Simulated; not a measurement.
# Sr2HN: band edges against volume, part 3 of 4

Aim: follow the gap, extrema and masses of Sr2HN with volume. The cell was relaxed beforehand at this level; its volume lies 3.4 % under that of the starting entry.

DFT PBEsol, scalar-relativistic, plane waves, PAW.

So far, gap (eV): step 5 (curvature at the band edges, V/V0 1.06) 1.81; step 8 (V/V0 1.03) 1.78.

**11. Effective masses, V/V0 0.97**

input.yaml reads:

```yaml
crystal:
  lattice:
    - [1.8691610121, 1.0791606135, 6.1464727324]
    - [-1.8691610121, 1.0791606135, 6.1464727324]
    - [0.0, -2.158321227, 6.1464727324]
  atoms:
    - { symbol: Sr, position: [0.7599757921, 0.7599757921, 0.7599757921] }
    - { symbol: Sr, position: [0.2400242079, 0.2400242079, 0.2400242079] }
    - { symbol: H, position: [1.0, 0.0, 0.0] }
    - { symbol: "N", position: [0.5, 0.5, 0.5] }
kpoints:
  mp_grid: { grid: [9, 9, 9] }
hamiltonian:
  xc: pbesol
scf:
  occupations: { method: gaussian, width: 0.01 }
  n_extra_bands: 10
output:
  eigenvalues: true
  eigenstates:
    kpoints:
      - [0.0, 0.0, -0.5]
      - [0.00237989, -0.00237989, -0.5]
      - [0.00137403, 0.00137403, -0.50274806]
      - [0.007825932, 0.007825932, -0.492174068]
      - [0.002654422, -0.00071125, -0.501943172]
      - [0.00071125, -0.002654422, -0.498056828]
      - [0.007216606, 0.003850934, -0.49446623]
      - [-0.003850934, -0.007216606, -0.50553377]
      [... 257 more points cut here ...]
checkpoint:
  read: start.run
  write: ck
  compress: false
  write_wavefunctions: false
  write_every: 100000
```

The run is started by

```bash
> dft run input.yaml --threads 4 --pin off --max-ram 8192MiB --backend cpu --events-out ev --progress --plain --runs-dir out
```

Numbers of over 12 decimals in the logs are rounded to 6 here.

The program printed:

```text
[...]
Crystal: 4 atoms, lattice volume = 74.389 Å³
Basis set: ecut = 420 eV, 1443 PW (Γ), FFT grids on a1−a3, a2−a3, a3
Bands: 23, of which v1, the nominal top of the filled ones, is band 13 counted from 1 (12 counted from 0)
Symmetry: 12 space group operations
[...]
k-points: 85 of 729
[...]
--- Band table (eV; the first three rows and the last of 85) ---
  k-point 0: bands = [... 9 lower, 3.8709, 5.7698, 7.1534, 7.1534, 11.8783, 12.1639, 12.1639, 12.2245, ... 6 higher]
  k-point 1: bands = [... 9 lower, 3.8807, 5.9733, 7.1954, 7.1970, 11.2937, 11.8526, 12.2633, 12.3059, ... 6 higher]
  k-point 2: bands = [... 9 lower, 4.0406, 6.3932, 7.1586, 7.2842, 10.6245, 10.8023, 12.1355, 12.5220, ... 6 higher]
  k-point 84: bands = [... 9 lower, 3.7257, 6.7775, 7.0099, 7.2238, 10.0455, 11.0636, 12.3333, 12.6053, ... 6 higher]
[key lines of the parts left out:]
SCF converged after 6 iterations
Free energy (F): -7381.282884 eV
Fermi energy:    8.341790 eV
```

Run time: 5.6 s. Hardware: 4 threads of Arm Neoverse V2, shared host; peak memory 0.42 GiB; 22 s of CPU time.

At V/V0 = 0.97 the gap is 1.73 eV, from k = (-0.73, -0.5, -0.27) to L, against 1.78 eV (k = (0.28, 0.5, 0.72) to L) at 1.03.

**12. Another volume, V/V0 0.94**

The next volume of the series.

The cell differs from the one that the last finished run ended in (a 6.514 → 6.476 Å, b 6.514 → 6.476 Å, c 6.514 → 6.476 Å, α 33.3 → 33.1°, β 33.3 → 33.1°, γ 33.3 → 33.1°).

input.yaml reads:

```yaml
crystal:
  lattice:
    - [1.844626582, 1.0649956537, 6.11587472]
    - [-1.844626582, 1.0649956537, 6.11587472]
    - [0.0, -2.1299913073, 6.11587472]
  atoms:
    - { symbol: Sr, position: [0.7609611592, 0.7609611592, 0.7609611592] }
    - { symbol: Sr, position: [0.2390388408, 0.2390388408, 0.2390388408] }
    - { symbol: H, position: [1.0, 0.0, 0.0] }
    - { symbol: "N", position: [0.5, 0.5, 0.5] }
kpoints:
  mp_grid: { grid: [9, 9, 9] }
hamiltonian:
  xc: pbesol
scf:
  occupations: { method: gaussian, width: 0.02 }
output:
  forces: true
  stress: true
  eigenvalues: true
relax:
  adjacent_minimum: "off"
  f_tol: 0.001
  max_steps: 60
  cell: { stress_tol: 0.02, fix: [volume] }
```

The program printed:

```text
[...]
Crystal: 4 atoms, lattice volume = 72.089 Å³
Basis set: ecut = 420 eV, 1425 PW (Γ), FFT grids on a1−a3, a2−a3, a3, exchange–correlation on 50×50×90 points (8 copies of the dense FFT grid, shifted against one another)
Bands: 17, of which v1, the nominal top of the filled ones, is band 13 counted from 1 (12 counted from 0)
Symmetry: 12 space group operations
[...]
--- Relaxed structure (6 steps of the walk, 5 accepted, 2 SCFs on fresh bases) ---
[...]
cell:  # Å, volume = 72.0885 Å³
    - [1.855604, 1.071334, 6.043727]
    - [-1.855604, 1.071334, 6.043727]
    - [0, -2.142667, 6.043727]
  atoms:
    - { symbol: Sr, position: [0.758932, 0.758932, 0.758932] }
    - { symbol: Sr, position: [0.241068, 0.241068, 0.241068] }
    - { symbol: H, position: [1.0, 0.0, 0.0] }
    - { symbol: N, position: [0.500000, 0.500000, 0.500000] }
[key lines of the parts left out:]
SCF converged after 6 iterations
Free energy (F): -7381.251870 eV
Fermi energy:    8.679308 eV
P = ⅓ Tr σ = 2.9817 GPa (29.817 kbar)
```

Wall time 14 s (4 threads); peak memory 0.35 GiB.

Step by step:

```csv
step,energy less that of the first step (eV),largest force component (eV/Å),pressure (GPa),volume (Å³)
1,0.0000,0.4387,4.18,72.09
2,0.2037,1.6916,-0.09,72.09
3,-0.0159,0.0410,2.93,72.09
4,-0.0160,0.0043,2.99,72.09
5,-0.0161,0.0006,2.99,72.09
6*,-0.0162,0.0007,2.99,72.09
7,-0.0162,0.0001,2.98,72.09
8*,-0.0162,0.0001,2.98,72.09
```

Relaxation steps marked * repeat the geometry before them on a plane-wave basis chosen anew for their cell, so energy and pressure can jump there. Relaxation step 2 was tried and not accepted.

The run keeps the 12 symmetry operations that it works with, so distortions that break them were not tested.

| conventional cell, symmetrised | before | after | change |
| --- | --- | --- | --- |
| a (Å) | 3.689 | 3.711 | +0.6 % |
| b (Å) | 3.689 | 3.711 | +0.6 % |
| c (Å) | 18.348 | 18.131 | -1.2 % |
| volume (Å³/atom) | 18.02 | 18.02 | +0.0 % |

The atoms that moved most (Å, as changes of fractional coordinates times the final cell):

| atom | dx | dy | dz | length |
| --- | --- | --- | --- | --- |
| Sr2 | 0.000 | 0.000 | 0.037 | 0.037 |
| Sr1 | 0.000 | 0.000 | -0.037 | 0.037 |

The relaxation ends with a largest force component of 8.8e-5 eV/Å.

**13. Band mesh and path, band mesh 18×18×18, V/V0 0.94**

input.yaml reads:

```yaml
crystal:
  lattice:
    - [1.8556040742, 1.0713335118, 6.0437274534]
    - [-1.8556040742, 1.0713335118, 6.0437274534]
    - [0.0, -2.1426670235, 6.0437274535]
  atoms:
    - { symbol: Sr, position: [0.7589317046, 0.7589317046, 0.7589317046] }
    - { symbol: Sr, position: [0.2410682954, 0.2410682954, 0.2410682954] }
    - { symbol: H, position: [1.0, 0.0, 0.0] }
    - { symbol: "N", position: [0.5, 0.5, 0.5] }
kpoints:
  mp_grid: { grid: [9, 9, 9] }
  band_path:
    path:
      - [[0.0, 0.0, 0.0], [0.5, 0.5, 0.5], [0.81238505, 0.18761495, 0.5]]
      - [[0.5, -0.18761495, 0.18761495], [0.5, 0.0, 0.0], [0.0, 0.0, 0.0], [0.34380747, -0.34380747, 0.0]]
      - [[0.65619253, 0.0, 0.34380747], [0.5, 0.0, 0.5], [0.0, 0.0, 0.0]]
    npoints: 8
hamiltonian:
  xc: pbesol
scf:
  occupations: { method: gaussian, width: 0.01 }
  n_extra_bands: 10
output:
  eigenvalues: true
  boltztrap: { nscf_kmesh: [18, 18, 18] }
checkpoint:
  read: start.run
  write: ck
  compress: false
  write_wavefunctions: false
  write_every: 100000
```

The program printed:

```text
[...]
Crystal: 4 atoms, lattice volume = 72.089 Å³
Basis set: ecut = 420 eV, 1443 PW (Γ), FFT grids on a1−a3, a2−a3, a3
Bands: 23, of which v1, the nominal top of the filled ones, is band 13 counted from 1 (12 counted from 0)
Symmetry: 12 space group operations
[...]
k-points: 85 of 729
[...]
--- Band table (eV; the first three rows and the last of 85) ---
  k-point 0: bands = [... 9 lower, 4.1762, 6.0651, 7.4643, 7.4643, 12.2625, 12.4969, 12.4969, 12.6773, ... 6 higher]
  k-point 1: bands = [... 9 lower, 4.1738, 6.2743, 7.5094, 7.5265, 11.6601, 12.1934, 12.5935, 12.6735, ... 6 higher]
  k-point 2: bands = [... 9 lower, 4.3176, 6.7058, 7.5018, 7.6041, 10.9735, 11.1344, 12.4889, 12.8477, ... 6 higher]
  k-point 84: bands = [... 9 lower, 4.0062, 7.1248, 7.3342, 7.5428, 10.4278, 11.3898, 12.6837, 12.9541, ... 6 higher]
[key lines of the parts left out:]
SCF converged after 6 iterations
Free energy (F): -7381.251872 eV
Fermi energy:    8.679259 eV
```

Wall time 10 s (4 threads); peak memory 0.59 GiB; 39 s of CPU time.

Electronic bands along the path, in eV, zero at the Fermi level of the run; v1 is the highest filled band, c1 the lowest empty one:

| point | v4 | v3 | v2 | v1 | c1 | c2 | c3 | c4 |
| --- | --- | --- | --- | --- | --- | --- | --- | --- |
| Γ | -4.50 | -2.61 | -1.22 | -1.22 | 3.58 | 3.82 | 3.82 | 4.00 |
| halfway | -4.68 | -2.13 | -1.19 | -1.19 | 2.32 | 3.96 | 3.96 | 4.02 |
| T | -4.82 | -1.56 | -1.17 | -1.17 | 1.38 | 3.94 | 4.03 | 4.03 |
| halfway | -4.19 | -1.63 | -1.46 | -0.98 | 1.61 | 2.17 | 3.31 | 4.24 |
| H2 | -3.61 | -1.49 | -1.35 | -1.02 | 1.41 | 1.77 | 3.23 | 3.89 |
| jump to H0 | -3.61 | -1.49 | -1.35 | -1.02 | 1.41 | 1.77 | 3.23 | 3.89 |
| halfway | -3.58 | -1.68 | -1.20 | -1.05 | 1.12 | 2.35 | 2.58 | 4.96 |
| L | -3.73 | -1.82 | -1.03 | -0.96 | 0.82 | 2.04 | 3.69 | 4.74 |
| halfway | -4.29 | -1.87 | -1.22 | -1.05 | 2.10 | 2.30 | 3.79 | 4.25 |
| Γ | -4.50 | -2.61 | -1.22 | -1.22 | 3.58 | 3.82 | 3.82 | 4.00 |
| halfway | -4.18 | -1.62 | -1.29 | -1.04 | 1.94 | 2.11 | 3.09 | 4.59 |
| S0 | -3.58 | -1.51 | -1.33 | -1.04 | 1.37 | 1.85 | 3.15 | 3.97 |
| jump to S2 | -3.58 | -1.51 | -1.33 | -1.04 | 1.37 | 1.85 | 3.15 | 3.97 |
| halfway | -3.63 | -2.09 | -1.03 | -1.02 | 1.21 | 1.82 | 3.66 | 4.06 |
| F | -3.58 | -2.40 | -1.04 | -1.02 | 1.00 | 1.86 | 4.01 | 4.86 |
| halfway | -4.42 | -1.65 | -1.18 | -1.05 | 1.58 | 2.65 | 3.92 | 4.09 |
| Γ | -4.50 | -2.61 | -1.22 | -1.22 | 3.58 | 3.82 | 3.82 | 4.00 |

On this path the gap is indirect, 1.73 eV, with the valence top between T and H2 and the conduction bottom at L. The least direct gap is 1.78 eV.

**14. Curvature at the band edges, V/V0 0.94**

input.yaml, the sections that differ from step 13:

```yaml
kpoints:
  mp_grid: { grid: [9, 9, 9] }
output:
  eigenvalues: true
  eigenstates:
    kpoints:
      - [0.0, 0.0, -0.5]
      - [0.002362628, -0.002362628, -0.5]
      - [0.001364064, 0.001364064, -0.502728128]
      - [0.007695113, 0.007695113, -0.492304887]
      - [0.00263517, -0.000706092, -0.501929078]
      - [0.000706092, -0.00263517, -0.498070922]
      - [0.007111897, 0.003770636, -0.494558734]
      - [-0.003770636, -0.007111897, -0.505441266]
      [... 257 more points cut here ...]
# crystal, hamiltonian, scf, checkpoint: as in step 13
```

The program printed:

```text
[...]
Crystal: 4 atoms, lattice volume = 72.089 Å³
Basis set: ecut = 420 eV, 1443 PW (Γ), FFT grids on a1−a3, a2−a3, a3
Bands: 23, of which v1, the nominal top of the filled ones, is band 13 counted from 1 (12 counted from 0)
Symmetry: 12 space group operations
[...]
k-points: 85 of 729
[...]
--- Band table (eV; the first three rows and the last of 85) ---
  k-point 0: bands = [... 9 lower, 4.1762, 6.0651, 7.4643, 7.4643, 12.2625, 12.4969, 12.4969, 12.6773, ... 6 higher]
  k-point 1: bands = [... 9 lower, 4.1738, 6.2743, 7.5094, 7.5265, 11.6601, 12.1934, 12.5935, 12.6735, ... 6 higher]
  k-point 2: bands = [... 9 lower, 4.3176, 6.7058, 7.5018, 7.6041, 10.9735, 11.1344, 12.4889, 12.8477, ... 6 higher]
  k-point 84: bands = [... 9 lower, 4.0062, 7.1248, 7.3342, 7.5428, 10.4278, 11.3898, 12.6837, 12.9541, ... 6 higher]
[key lines of the parts left out:]
SCF converged after 6 iterations
Free energy (F): -7381.251872 eV
Fermi energy:    8.679259 eV
```

Elapsed: 5.6 s, on 4 threads; peak memory 0.39 GiB.

At V/V0 = 0.94 the gap is 1.72 eV, from k = (-0.73, -0.5, -0.27) to L, against 1.73 eV (k = (-0.73, -0.5, -0.27) to L) at 0.97.

**15. Another volume, V/V0 0.9**

The next volume of the series.

The cell differs from the one that the last finished run ended in (a 6.412 → 6.383 Å, b 6.412 → 6.383 Å, c 6.412 → 6.383 Å, α 33.6 → 33.1°, β 33.6 → 33.1°, γ 33.6 → 33.1°).

input.yaml reads:

```yaml
crystal:
  lattice:
    - [1.8180815016, 1.0496698444, 6.027864286]
    - [-1.8180815016, 1.0496698444, 6.027864286]
    - [0.0, -2.0993396887, 6.027864286]
  atoms:
    - { symbol: Sr, position: [0.7609611592, 0.7609611592, 0.7609611592] }
    - { symbol: Sr, position: [0.2390388408, 0.2390388408, 0.2390388408] }
    - { symbol: H, position: [1.0, 0.0, 0.0] }
    - { symbol: "N", position: [0.5, 0.5, 0.5] }
kpoints:
  mp_grid: { grid: [9, 9, 9] }
hamiltonian:
  xc: pbesol
scf:
  occupations: { method: gaussian, width: 0.02 }
output:
  forces: true
  stress: true
  eigenvalues: true
relax:
  adjacent_minimum: "off"
  f_tol: 0.001
  max_steps: 60
  cell: { stress_tol: 0.02, fix: [volume] }
```

The program printed:

```text
[...]
Crystal: 4 atoms, lattice volume = 69.021 Å³
Basis set: ecut = 420 eV, 1323 PW (Γ), FFT grids on a1−a3, a2−a3, a3, exchange–correlation on 50×50×90 points (8 copies of the dense FFT grid, shifted against one another)
Bands: 17, of which v1, the nominal top of the filled ones, is band 13 counted from 1 (12 counted from 0)
Symmetry: 12 space group operations
[...]
--- Relaxed structure (7 steps of the walk, 6 accepted, 3 SCFs on fresh bases) ---
[...]
cell:  # Å, volume = 69.0209 Å³
    - [1.837370, 1.060806, 5.901969]
    - [-1.837370, 1.060806, 5.901969]
    - [0, -2.121612, 5.901969]
  atoms:
    - { symbol: Sr, position: [0.757465, 0.757465, 0.757465] }
    - { symbol: Sr, position: [0.242535, 0.242535, 0.242535] }
    - { symbol: H, position: [1.000000, 0.0, -5.551115123125783e-17] }
    - { symbol: N, position: [0.500000, 0.500000, 0.500000] }
[key lines of the parts left out:]
SCF converged after 10 iterations
Free energy (F): -7381.171360 eV
Fermi energy:    9.167283 eV
P = ⅓ Tr σ = 5.5101 GPa (55.101 kbar)
```

Elapsed: 17 s, on 4 threads; peak memory 0.31 GiB; 63 s of CPU time.

The relaxation ends with a largest force component of 1.2e-4 eV/Å.

**16. Band mesh and path, band mesh 18×18×18, V/V0 0.9**

input.yaml reads:

```yaml
crystal:
  lattice:
    - [1.8373699422, 1.0608060307, 5.9019693135]
    - [-1.8373699422, 1.0608060307, 5.9019693135]
    - [0.0, -2.1216120614, 5.9019693135]
  atoms:
    - { symbol: Sr, position: [0.75746537, 0.75746537, 0.75746537] }
    - { symbol: Sr, position: [0.24253463, 0.24253463, 0.24253463] }
    - { symbol: H, position: [1.0, 0.0, 0.0] }
    - { symbol: "N", position: [0.5, 0.5, 0.5] }
kpoints:
  mp_grid: { grid: [9, 9, 9] }
  band_path:
    path:
      - [[0.0, 0.0, 0.0], [0.5, 0.5, 0.5], [0.81179625, 0.18820375, 0.5]]
      - [[0.5, -0.18820375, 0.18820375], [0.5, 0.0, 0.0], [0.0, 0.0, 0.0], [0.34410187, -0.34410187, 0.0]]
      - [[0.65589813, 0.0, 0.34410187], [0.5, 0.0, 0.5], [0.0, 0.0, 0.0]]
    npoints: 8
hamiltonian:
  xc: pbesol
scf:
  occupations: { method: gaussian, width: 0.01 }
  n_extra_bands: 10
output:
  eigenvalues: true
  boltztrap: { nscf_kmesh: [18, 18, 18] }
checkpoint:
  read: start.run
  write: ck
  compress: false
  write_wavefunctions: false
  write_every: 100000
```

The program printed:

```text
[...]
Crystal: 4 atoms, lattice volume = 69.021 Å³
Basis set: ecut = 420 eV, 1363 PW (Γ), FFT grids on a1−a3, a2−a3, a3
Bands: 23, of which v1, the nominal top of the filled ones, is band 13 counted from 1 (12 counted from 0)
Symmetry: 12 space group operations
[...]
k-points: 85 of 729
[...]
--- Band table (eV; the first three rows and the last of 85) ---
  k-point 0: bands = [... 9 lower, 4.6369, 6.4840, 7.9023, 7.9023, 12.8033, 12.9594, 12.9594, 13.2949, ... 6 higher]
  k-point 1: bands = [... 9 lower, 4.6140, 6.7008, 7.9515, 7.9934, 12.1754, 12.6672, 13.0525, 13.1970, ... 6 higher]
  k-point 2: bands = [... 9 lower, 4.7317, 7.1490, 7.9904, 8.0555, 11.4595, 11.6250, 12.9886, 13.3025, ... 6 higher]
  k-point 84: bands = [... 9 lower, 4.4264, 7.6244, 7.7932, 7.9934, 10.9549, 11.8570, 13.1824, 13.4361, ... 6 higher]
[key lines of the parts left out:]
SCF converged after 6 iterations
Free energy (F): -7381.171362 eV
Fermi energy:    9.167231 eV
```

Wall time 9.1 s (4 threads); peak memory 0.55 GiB.

**17. Curvature at the band edges, V/V0 0.9**

input.yaml, the sections that differ from step 16:

```yaml
kpoints:
  mp_grid: { grid: [9, 9, 9] }
output:
  eigenvalues: true
  eigenstates:
    kpoints:
      - [0.0, 0.0, -0.5]
      - [0.002339412, -0.002339412, -0.5]
      - [0.00135066, 0.00135066, -0.50270132]
      - [0.007514621, 0.007514621, -0.492485379]
      - [0.002609275, -0.000699153, -0.501910122]
      - [0.000699153, -0.002609275, -0.498089878]
      - [0.006967853, 0.003659425, -0.494686361]
      - [-0.003659425, -0.006967853, -0.505313639]
      [... 257 more points cut here ...]
# crystal, hamiltonian, scf, checkpoint: as in step 16
```

The program printed:

```text
[...]
Crystal: 4 atoms, lattice volume = 69.021 Å³
Basis set: ecut = 420 eV, 1363 PW (Γ), FFT grids on a1−a3, a2−a3, a3
Bands: 23, of which v1, the nominal top of the filled ones, is band 13 counted from 1 (12 counted from 0)
Symmetry: 12 space group operations
[...]
k-points: 85 of 729
[...]
--- Band table (eV; the first three rows and the last of 85) ---
  k-point 0: bands = [... 9 lower, 4.6369, 6.4840, 7.9023, 7.9023, 12.8033, 12.9594, 12.9594, 13.2949, ... 6 higher]
  k-point 1: bands = [... 9 lower, 4.6140, 6.7008, 7.9515, 7.9934, 12.1754, 12.6672, 13.0525, 13.1970, ... 6 higher]
  k-point 2: bands = [... 9 lower, 4.7317, 7.1490, 7.9904, 8.0555, 11.4595, 11.6250, 12.9886, 13.3025, ... 6 higher]
  k-point 84: bands = [... 9 lower, 4.4264, 7.6244, 7.7932, 7.9934, 10.9549, 11.8570, 13.1824, 13.4361, ... 6 higher]
[key lines of the parts left out:]
SCF converged after 6 iterations
Free energy (F): -7381.171362 eV
Fermi energy:    9.167231 eV
```

Elapsed: 5.1 s, on 4 threads; peak memory 0.39 GiB.

At V/V0 = 0.9 the gap is 1.73 eV, from k = (0.27, 0.5, 0.73) to L, against 1.72 eV (k = (-0.73, -0.5, -0.27) to L) at 0.94.

(Part 3 of 4 ends here.)

[Launcher and loader lines and one remark on files are left out of these logs.]

[Logs are printed without paths, hosts, clocks, repeated set-up lines and the standing remarks that a program may print on its own settings, such as how far it seeks lower states.]

[Hosts, paths, dates, database ids (printed as entryN), source tags and the programs' standing remarks are cut or masked in the printed files.]
